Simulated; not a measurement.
# Charge state 0 of Ca_i (8-fold void) in CaO (Fm-3m)

Wanted: the geometry of Ca_i (8-fold void) at charge 0 in CaO (Fm-3m), and the states that it brings. We take a cell of 54 host atoms with 1 Ca put in.

Method: plane-wave PAW DFT, r2SCAN; relaxation and single points of a defect supercell.

## 1. The structure

The cell holds 55 atoms: 28 Ca and 27 O. Its edges and angles: a = 10.173 Å, b = 10.173 Å, c = 10.173 Å, α = 60.0°, β = 60.0°, γ = 60.0°. It derives from CaO (space group Fm-3m). Nearest the centre at fractional (0.083, 0.750, 0.750): Ca55 at 0.00 Å, O54 at 2.08 Å, Ca17 at 2.08 Å, Ca5 at 2.08 Å, O16 at 2.08 Å, O12 at 2.08 Å, Ca13 at 2.08 Å, Ca35 at 2.08 Å.

As a file:

```xyz
55
Lattice="0.0000 7.1931 7.1931 7.1931 0.0000 7.1931 7.1931 7.1931 0.0000" Properties=species:S:1:pos:R:3 pbc="T T T"
Ca    0.0000    0.0000    0.0000
O     2.3977    2.3977    2.3977
Ca    2.3977    2.3977    0.0000
O     4.7954    4.7954    2.3977
Ca    4.7954    4.7954    0.0000
O     7.1931    7.1931    2.3977
Ca    2.3977    0.0000    2.3977
O     4.7954    2.3977    4.7954
Ca    4.7954    2.3977    2.3977
O     7.1931    4.7954    4.7954
Ca    7.1931    4.7954    2.3977
O     9.5908    7.1931    4.7954
Ca    4.7954    0.0000    4.7954
O     7.1931    2.3977    7.1931
Ca    7.1931    2.3977    4.7954
O     9.5908    4.7954    7.1931
Ca    9.5908    4.7954    4.7954
O    11.9885    7.1931    7.1931
Ca    0.0000    2.3977    2.3977
O     2.3977    4.7954    4.7954
Ca    2.3977    4.7954    2.3977
O     4.7954    7.1931    4.7954
Ca    4.7954    7.1931    2.3977
O     7.1931    9.5908    4.7954
Ca    2.3977    2.3977    4.7954
O     4.7954    4.7954    7.1931
Ca    4.7954    4.7954    4.7954
O     7.1931    7.1931    7.1931
Ca    7.1931    7.1931    4.7954
O     9.5908    9.5908    7.1931
Ca    4.7954    2.3977    7.1931
O     7.1931    4.7954    9.5908
Ca    7.1931    4.7954    7.1931
O     9.5908    7.1931    9.5908
Ca    9.5908    7.1931    7.1931
O    11.9885    9.5908    9.5908
Ca    0.0000    4.7954    4.7954
O     2.3977    7.1931    7.1931
Ca    2.3977    7.1931    4.7954
O     4.7954    9.5908    7.1931
Ca    4.7954    9.5908    4.7954
O     7.1931   11.9885    7.1931
Ca    2.3977    4.7954    7.1931
O     4.7954    7.1931    9.5908
Ca    4.7954    7.1931    7.1931
O     7.1931    9.5908    9.5908
Ca    7.1931    9.5908    7.1931
O     9.5908   11.9885    9.5908
Ca    4.7954    4.7954    9.5908
O     7.1931    7.1931   11.9885
Ca    7.1931    7.1931    9.5908
O     9.5908    9.5908   11.9885
Ca    9.5908    9.5908    9.5908
O    11.9885   11.9885   11.9885
Ca   10.7896    5.9942    5.9942
```

Known beforehand: the electronic dielectric constant, 3.85, and the static one, 16.67, computed on the host (DFPT, PBEsol, on the r2SCAN cell), and a cell off the functional's own equilibrium shifts the ionic part.

The cell's shortest repeat is 10.2 Å.

## 2. Relaxation, r2SCAN

Random displacements of about 0.05 Å break the site symmetry at the start, so that the relaxation can reach a distorted minimum if there is one. Forces are taken at one point at (¼, ¼, ¼).

Contents of q0.relax/input.yaml:

```yaml
crystal:
  lattice:
    - [0.0, 2.39769239, 2.39769239]
    - [2.39769239, 0.0, 2.39769239]
    - [2.39769239, 2.39769239, 0.0]
  atoms:
    - { symbol: Ca, position: [0.0, 0.0, 0.0] }
    - { symbol: O, position: [0.5, 0.5, 0.5] }
  supercell: [3, 3, 3]
  defects: [{ interstitial: { symbol: Ca, position: [0.083333, 0.75, 0.75] } }]
basis:
  ecutwfc: 500
  xc_grid: 2
hamiltonian:
  xc: r2scan
  pseudopotentials: { kind: paw, paw: { folder: soft_1 } }
kpoints:
  mp_grid: { grid: [1, 1, 1], shift: [0.25, 0.25, 0.25] }
scf:
  occupations: { method: fixed }
  max_iter: 80
output:
  forces: true
  charged_corrections: { epsilon: 3.85, static_epsilon: 16.67 }
relax:
  f_tol: 0.02
  max_steps: 80
  random_displacement: { amplitude: 0.05, seed: 223 }
checkpoint:
  write: "../q0.relax.run"
  compress: false
  write_wavefunctions: true
  write_every: 100000
```

On the command line:

```sh
$ dft run input.yaml --threads 8 --pin off --max-ram 15073MiB --backend cpu --events-out ev --progress --plain --runs-dir out
```

Numbers of over 12 decimals in the logs are rounded to 6 here.

Log:

```text
[... repeated set-up lines and file paths are left out, and long positions are rounded to six places ...]
Engine: dft, aarch64-unknown-linux-gnu
Pseudopotentials: kind: paw
Pseudopotential: Ca, paw, valence charge 10, recommended cutoff 500 eV (meta_gga), soft_1/Ca.paw
Pseudopotential: O, paw, valence charge 6, recommended cutoff 500 eV (meta_gga), soft_1/O.paw
Functional definition: r2SCAN
  parameter k0 = 0.174
  parameter k1 = 0.065
  parameter a1 = 4.9479
  exchange = r2scan_x(k0 = k0, k1 = k1, a1 = a1)
  correlation = r2scan_c
Crystal: 55 atoms, lattice volume = 744.345 Å³
Basis set: ecut = 500 eV, 18883 PW (Γ), exchange–correlation on 150×150×150 points (8 copies of the dense FFT grid, shifted against one another)
Bands: 276, of which v1, the nominal top of the filled ones, is band 221 counted from 1 (220 counted from 0)
Symmetry: 1 space group operations
k-points: 1
Non-local potential: Ca, projectors of the file, l = 0: 3, l = 1: 2, l = 2: 2
Non-local potential: O, projectors of the file, l = 0: 2, l = 1: 2, l = 2: 1
PAW form: soft (Blöchl's): semilocal exchange-correlation on the pseudo side does not see the compensation charge
PAW frozen core: Ca, regenerated for the run's functional (the file was generated under x = pbe(κ = 0.804, μ = 0.219515), c = pbe(β = 0.066725))
PAW frozen core: O, regenerated for the run's functional (the file was generated under x = pbe(κ = 0.804, μ = 0.219515), c = pbe(β = 0.066725))
PAW one-centre angular grid: Ca, 302 points (default); XC on 160 Gauss nodes
PAW one-centre angular grid: O, 302 points (default); XC on 160 Gauss nodes
Initial density: superposition of atomic densities (chi_scale 0.1, normalization cell, long waves kept (reshape's long-wave potential 0.27 eV rms))
Initial wavefunctions: pseudopotential atomic-orbital guess
Functional: x = r2scan, c = r2scan; τ floored in thin density (d = 2e-4 eV/Å³)
SCF iter   1: F=—  HF=-66471.127704 eV  |F-HF|=—  |Δ(HF+E_count)|=         —  Δρ=1.23e-1  dr2=2.29e2  dr2_τ=5.69e0  ethr=3.10e-3  ⟨swp⟩=8.0  Hψ=1320  notcnv=0  defer=51
preconditioner: auto → Resta (q_TF=auto, 2.501 Å⁻¹)  ε∞=3.2  [insulator: Δε(μ)=0.021 eV  Ē_g=17.974 eV  n_scr=180 (ndim 8)  ℏωp=26.5 eV  f_vac=0.000  ε∞_Penn≈3.2]
SCF iter   2: F=—  HF=-66455.592556 eV  |F-HF|=—  |Δ(HF+E_count)|=    1.55e1  Δρ=6.14e-2  dr2=4.06e1  dr2_τ=8.25e0  ethr=3.10e-3  ⟨swp⟩=13.0  Hψ=1486  notcnv=0  defer=55
SCF iter   3: F=—  HF=-66448.576877 eV  |F-HF|=—  |Δ(HF+E_count)|=    7.02e0  Δρ=2.62e-2  dr2=7.00e0  dr2_τ=3.21e-1  ethr=3.10e-3  ⟨swp⟩=4.0  Hψ=509  notcnv=0  defer=52
SCF iter   4: F=—  HF=-66449.669590 eV  |F-HF|=—  |Δ(HF+E_count)|=    1.09e0  Δρ=1.78e-2  dr2=4.48e0  dr2_τ=3.50e-1  ethr=1.58e-3  ⟨swp⟩=4.0  Hψ=535  notcnv=0  defer=52
SCF iter   5: F=—  HF=-66449.181738 eV  |F-HF|=—  |Δ(HF+E_count)|=   4.88e-1  Δρ=1.12e-2  dr2=1.46e0  dr2_τ=9.15e-2  ethr=1.01e-3  ⟨swp⟩=3.0  Hψ=379  notcnv=0  defer=52
SCF iter   6: F=—  HF=-66448.934329 eV  |F-HF|=—  |Δ(HF+E_count)|=   2.47e-1  Δρ=4.89e-3  dr2=2.11e-1  dr2_τ=1.66e-2  ethr=3.30e-4  ⟨swp⟩=5.0  Hψ=459  notcnv=0  defer=53
SCF iter   7: F=—  HF=-66448.920707 eV  |F-HF|=—  |Δ(HF+E_count)|=   1.36e-2  Δρ=3.78e-3  dr2=1.03e-1  dr2_τ=7.11e-3  ethr=4.78e-5  ⟨swp⟩=4.0  Hψ=523  notcnv=0  defer=53
SCF iter   8: F=—  HF=-66448.915538 eV  |F-HF|=—  |Δ(HF+E_count)|=   5.17e-3  Δρ=1.31e-3  dr2=1.40e-2  dr2_τ=6.50e-4  ethr=2.33e-5  ⟨swp⟩=2.0  Hψ=230  notcnv=0  defer=53
SCF iter   9: F=—  HF=-66448.914977 eV  |F-HF|=—  |Δ(HF+E_count)|=   5.62e-4  Δρ=2.82e-4  dr2=4.38e-4  dr2_τ=6.77e-5  ethr=3.16e-6  ⟨swp⟩=3.0  Hψ=425  notcnv=0  defer=53
SCF iter  10: F=—  HF=-66448.916785 eV  |F-HF|=—  |Δ(HF+E_count)|=   1.81e-3  Δρ=1.29e-4  dr2=1.44e-4  dr2_τ=1.07e-5  ethr=9.91e-8  ⟨swp⟩=3.0  Hψ=498  notcnv=0  defer=53
SCF iter  11: F=—  HF=-66448.916784 eV  |F-HF|=—  |Δ(HF+E_count)|=   8.67e-7  Δρ=5.55e-5  dr2=1.83e-5  dr2_τ=2.35e-6  ethr=3.26e-8  ⟨swp⟩=3.0  Hψ=449  notcnv=0  defer=53
SCF iter  12: F=-66448.916782 eV  HF=-66448.916783 eV  |F-HF|=9.86e-7  |Δ(HF+E_count)|=   6.67e-7  Δρ=2.55e-5  dr2=4.44e-6  dr2_τ=1.84e-7  ethr=2.26e-9  ⟨swp⟩=6.0  Hψ=805  notcnv=0
SCF 1 converged in 12 iterations: F = -66448.916782 eV  dr2 = 4.44e-6
  greatest PAW one-centre occupation: 0.995 electrons in one spin orbital (limit 2), on the Ca atom at site 54 (counted from 0), in its partial waves of l = 0
relax step   1: F+E_penalty+E_count = -66448.91678244 eV  Δ(F+E_penalty+E_count) = +0.000e0 eV  max|allowed force component| = 4.841e0 eV/Å  Δτ_max = 0.0000 Å  (12 SCF iters, dr2 threshold 1.00e-5 eV, accepted)
[... the SCF cycles and remarks between the steps are left out from here to the last step ...]
relax step   2: F+E_penalty+E_count = -66452.50342603 eV  Δ(F+E_penalty+E_count) = -3.587e0 eV  max|allowed force component| = 1.805e0 eV/Å  Δτ_max = 0.1949 Å  (6 SCF iters, dr2 threshold 1.00e-4 eV, accepted)
relax step   3: F+E_penalty+E_count = -66453.50353223 eV  Δ(F+E_penalty+E_count) = -1.000e0 eV  max|allowed force component| = 5.942e-1 eV/Å  Δτ_max = 0.2000 Å  (7 SCF iters, dr2 threshold 1.00e-4 eV, accepted)
relax step   4: F+E_penalty+E_count = -66453.69305153 eV  Δ(F+E_penalty+E_count) = -1.895e-1 eV  max|allowed force component| = 4.283e-1 eV/Å  Δτ_max = 0.0966 Å  (6 SCF iters, dr2 threshold 3.83e-5 eV, accepted)
relax step   5: F+E_penalty+E_count = -66453.65608043 eV  Δ(F+E_penalty+E_count) = +3.697e-2 eV  max|allowed force component| = 7.907e-1 eV/Å  Δτ_max = 0.2000 Å  (7 SCF iters, dr2 threshold 1.99e-5 eV, rejected (line search))
relax step   6: F+E_penalty+E_count = -66453.78459841 eV  Δ(F+E_penalty+E_count) = -9.155e-2 eV  max|allowed force component| = 1.212e-1 eV/Å  Δτ_max = 0.0787 Å  (9 SCF iters, accepted)
relax step   7: F+E_penalty+E_count = -66453.65731772 eV  Δ(F+E_penalty+E_count) = +1.273e-1 eV  max|allowed force component| = 4.281e-1 eV/Å  Δτ_max = 0.1000 Å  (8 SCF iters, dr2 threshold 1.18e-6 eV, rejected (line search))
relax step   8: F+E_penalty+E_count = -66453.79978315 eV  Δ(F+E_penalty+E_count) = -1.518e-2 eV  max|allowed force component| = 5.502e-2 eV/Å  Δτ_max = 0.0381 Å  (8 SCF iters, accepted)
relax step   9: F+E_penalty+E_count = -66453.80195960 eV  Δ(F+E_penalty+E_count) = -2.176e-3 eV  max|allowed force component| = 5.225e-2 eV/Å  Δτ_max = 0.0156 Å  (7 SCF iters, accepted)
relax step  10: F+E_penalty+E_count = -66453.80318735 eV  Δ(F+E_penalty+E_count) = -1.228e-3 eV  max|allowed force component| = 3.842e-2 eV/Å  Δτ_max = 0.0096 Å  (6 SCF iters, dr2 threshold 5.62e-7 eV, accepted)
relax step  11: F+E_penalty+E_count = -66453.80370125 eV  Δ(F+E_penalty+E_count) = -5.139e-4 eV  max|allowed force component| = 1.811e-2 eV/Å  Δτ_max = 0.0061 Å  (5 SCF iters, dr2 threshold 7.98e-7 eV, accepted)
iter 1 solved again at ethr=8.65e-11 eV; its pass at ethr=3.10e-3 eV (dr2=3.82e-7 eV) is discarded
SCF iter   1: F=—  HF=-66453.803701 eV  |F-HF|=—  |Δ(HF+E_count)|=         —  Δρ=7.70e-6  dr2=3.82e-7  dr2_τ=5.82e-8  ethr=8.65e-11  ⟨swp⟩=1.0  Hψ=673  notcnv=0  defer=46
SCF iter   2: F=—  HF=-66453.803701 eV  |F-HF|=—  |Δ(HF+E_count)|=   6.31e-8  Δρ=4.07e-6  dr2=1.12e-7  dr2_τ=1.26e-8  ethr=8.65e-11  ⟨swp⟩=2.0  Hψ=339  notcnv=0  defer=46
SCF iter   3: F=-66453.803701 eV  HF=-66453.803701 eV  |F-HF|=1.17e-8  |Δ(HF+E_count)|=   4.91e-8  Δρ=2.21e-6  dr2=3.61e-8  dr2_τ=3.01e-9  ethr=2.26e-11  ⟨swp⟩=3.0  Hψ=722  notcnv=0
SCF 12 converged in 3 iterations: F = -66453.803701 eV  dr2 = 3.61e-8
relax step  12: F+E_penalty+E_count = -66453.80370137 eV  Δ(F+E_penalty+E_count) = -1.220e-7 eV  max|allowed force component| = 1.810e-2 eV/Å  Δτ_max = 0.0000 Å  (3 SCF iters, accepted)
NSCF: frozen V_eff on 1 k-points
the band table was solved once a step of the walk had ended and its energy, with any forces and stress, was formed, with the checks that follow a solve (1239 applications of the Hamiltonian). They found nothing against the state; [...]
iter 1 solved again at ethr=8.19e-12 eV; its pass at ethr=3.10e-3 eV (dr2=3.62e-8 eV) is discarded
SCF iter   1: F=—  HF=-66453.803701 eV  |F-HF|=—  |Δ(HF+E_count)|=         —  Δρ=2.21e-6  dr2=3.62e-8  dr2_τ=3.01e-9  ethr=8.19e-12  ⟨swp⟩=1.0  Hψ=768  notcnv=0
SCF iter   2: F=-66453.803701 eV  HF=-66453.803701 eV  |F-HF|=6.74e-9  |Δ(HF+E_count)|=   1.06e-8  Δρ=1.35e-6  dr2=1.42e-8  dr2_τ=9.23e-10  ethr=8.18e-12  ⟨swp⟩=3.0  Hψ=582  notcnv=0
SCF 13 converged in 2 iterations: F = -66453.803701 eV  dr2 = 1.42e-8
NSCF: frozen V_eff on 1 k-points
the band table was solved once a step of the walk had ended and its energy, with any forces and stress, was formed, with the checks that follow a solve (874 applications of the Hamiltonian). They found nothing against the state; [...]
SCF converged after 2 iterations
Free energy (F): -66453.803701 eV
Harris-Foulkes:  -66453.803701 eV  (|F-HF|=6.74e-9)
Internal energy: -66453.803701 eV  (E = F + TS)
E sigma→0 (E₀):  -66453.803701 eV
Fermi energy:    12.144145 eV
--- Per-component energies (eV) ---
  E_band       = -3008.107440
  E_kinetic    = 11820.739040
  E_local      = -24445.037419  (includes V_loc(G=0)·N_el)
  E_nonlocal   = 3908.543582
  E_hartree    = 8139.888772
  E_xc         = -5541.552209
  E_vxc        = -7889.135944  (∫ρ·V_xc dr)
  E_paw        = -28841.293084  (= ΣΔE_a)
  E_vpaw       = -3165.957147  (= ΣTr[D̂ρ^β])
  E_aug_tail   = 0.007267  (compensation charges beyond the density's cutoff)
  E_vtau       = 482.955435  (kinetic-family band-sum trace: ∫τ·v_τ [+ j·A + Jᵃ·Aᵃ] dr)
  E_ewald      = -31488.058604
  E_core_change = -7.041045  (= ΣΔE_core)
  E_smearing   = -0.000000  (= −TS)
  E_closure    = -0.000000  (closes the sum)
  Σ components = -66453.803701   (vs F -66453.803701, Δ=0.00e0)
--- Forces (eV/Å), atoms counted from 1 ---
  atom   1  Ca    -0.00431919    -0.00293717    -0.00172676
  atom   2  O     -0.00075524     0.00058120     0.00000528
  [... 2 atoms left out ...]
  atom   5  Ca     0.00479076    -0.00642703    -0.00057999
  [... 6 atoms left out ...]
  atom  12  O      0.00300445    -0.00326818     0.00113215
  atom  13  Ca     0.00353244     0.00332229    -0.00305584
  [... 2 atoms left out ...]
  atom  16  O      0.00526135     0.00392429    -0.00304322
  atom  17  Ca    -0.00349118    -0.00232915     0.00074989
  atom  18  O     -0.00597374     0.00238690     0.00432223
  [... 16 atoms left out ...]
  atom  35  Ca    -0.01077981     0.00263211     0.00161255
  [... 12 atoms left out ...]
  atom  48  O      0.00103661     0.00345989     0.00146907
  [... 5 atoms left out ...]
  atom  54  O     -0.00591212    -0.00262033    -0.00466077
  atom  55  Ca     0.01827140    -0.00247376    -0.00246536
  max |Σ_I F_I| component: 1.48e-2 eV/Å
--- Band table (eV) ---
  k-point 0: bands = ["-31.9294", "-31.5458", "-31.5282", "-31.5228", [... 268 left out ...] "16.0250", "16.0275", "16.0665", "16.1109"]
--- Relaxed structure (12 steps of the walk, 10 accepted, 0 SCFs on fresh bases) ---
  F+E_penalty+E_count = -66453.80370137 eV   max|allowed force component| = 1.810e-2 eV/Å
  atoms:
    - { symbol: Ca, position: [0.000285, -0.001359, -0.000988] }
    - { symbol: O, position: [0.166964, 0.166900, 0.167224] }
    [... 2 atoms left out ...]
    - { symbol: Ca, position: [-0.013169, 0.043737, 0.648827] }
    [... 6 atoms left out ...]
    - { symbol: O, position: [0.163707, 0.489526, 0.849723] }
    - { symbol: Ca, position: [-0.013274, 0.648496, 0.044134] }
    [... 2 atoms left out ...]
    - { symbol: O, position: [0.163734, 0.849367, 0.489838] }
    - { symbol: Ca, position: [-0.021471, 0.654301, 0.654720] }
    - { symbol: O, position: [0.181456, 0.829563, 0.829940] }
    [... 16 atoms left out ...]
    - { symbol: Ca, position: [0.380381, 0.654219, 0.654499] }
    [... 12 atoms left out ...]
    - { symbol: O, position: [0.831076, 0.495425, 0.834849] }
    [... 5 atoms left out ...]
    - { symbol: O, position: [0.827011, 0.829487, 0.829841] }
    - { symbol: Ca, position: [0.086497, 0.746963, 0.747327] }
```

The job ended after 3.6 min (8 threads of Arm Neoverse N1, shared host; peak memory 2 GiB).

The steps of the relaxation:

| step | energy less that of the first step (eV) | largest force component (eV/Å) |
| --- | --- | --- |
| 1 | 0.0000 | 4.8409 |
| 2 | -3.5866 | 1.8046 |
| 3 | -4.5868 | 0.5942 |
| 4 | -4.7763 | 0.4283 |
| 5 | -4.7393 | 0.7907 |
| 6 | -4.8678 | 0.1212 |
| 7 | -4.7405 | 0.4281 |
| 8 | -4.8830 | 0.0550 |
| 9 | -4.8852 | 0.0522 |
| 10 | -4.8864 | 0.0384 |
| 11 | -4.8869 | 0.0181 |
| 12 | -4.8869 | 0.0181 |

Relaxation steps 5, 7 were tried and not accepted.

The atoms that moved most (Å, from the sites as typed, ahead of the random displacement, the mean shift of all atoms taken out):

| atom | dx | dy | dz | length |
| --- | --- | --- | --- | --- |
| Ca35 | -0.179 | 0.249 | 0.249 | 0.395 |
| Ca17 | -0.177 | -0.243 | -0.243 | 0.387 |
| Ca13 | 0.184 | 0.220 | -0.226 | 0.365 |
| Ca5 | 0.184 | -0.225 | 0.220 | 0.365 |
| O12 | 0.040 | 0.094 | -0.096 | 0.141 |
| O16 | 0.040 | -0.096 | 0.094 | 0.141 |
| O18 | -0.054 | 0.080 | 0.079 | 0.125 |
| O54 | -0.055 | -0.073 | -0.073 | 0.117 |

The largest force component ends at 0.0181 eV/Å, within the tolerance of 0.02 eV/Å. The energy fell by 4.89 eV, counted from the randomly displaced start.

Neighbours of Ca55 at the end:

| atom | distance (Å) |
| --- | --- |
| O12 | 2.143 |
| O16 | 2.144 |
| O54 | 2.156 |
| O18 | 2.162 |
| Ca17 | 2.437 |
| Ca35 | 2.443 |
| Ca5 | 2.465 |
| Ca13 | 2.465 |

[end of part 1 of 2]

[Logs are printed without paths, hosts, clocks, repeated set-up lines and the standing remarks that a program may print on its own settings, such as how far it seeks lower states.]

[Hosts, paths, dates, database ids (printed as entryN), source tags and the programs' standing remarks are cut or masked in the printed files.]

[A defect's name tells the site on which it was built; relaxed atoms can leave that site.]

[For some hosts the program warned that the k-mesh of the response run may be too coarse for force constants and the static dielectric constant; such warnings are not shown here.]
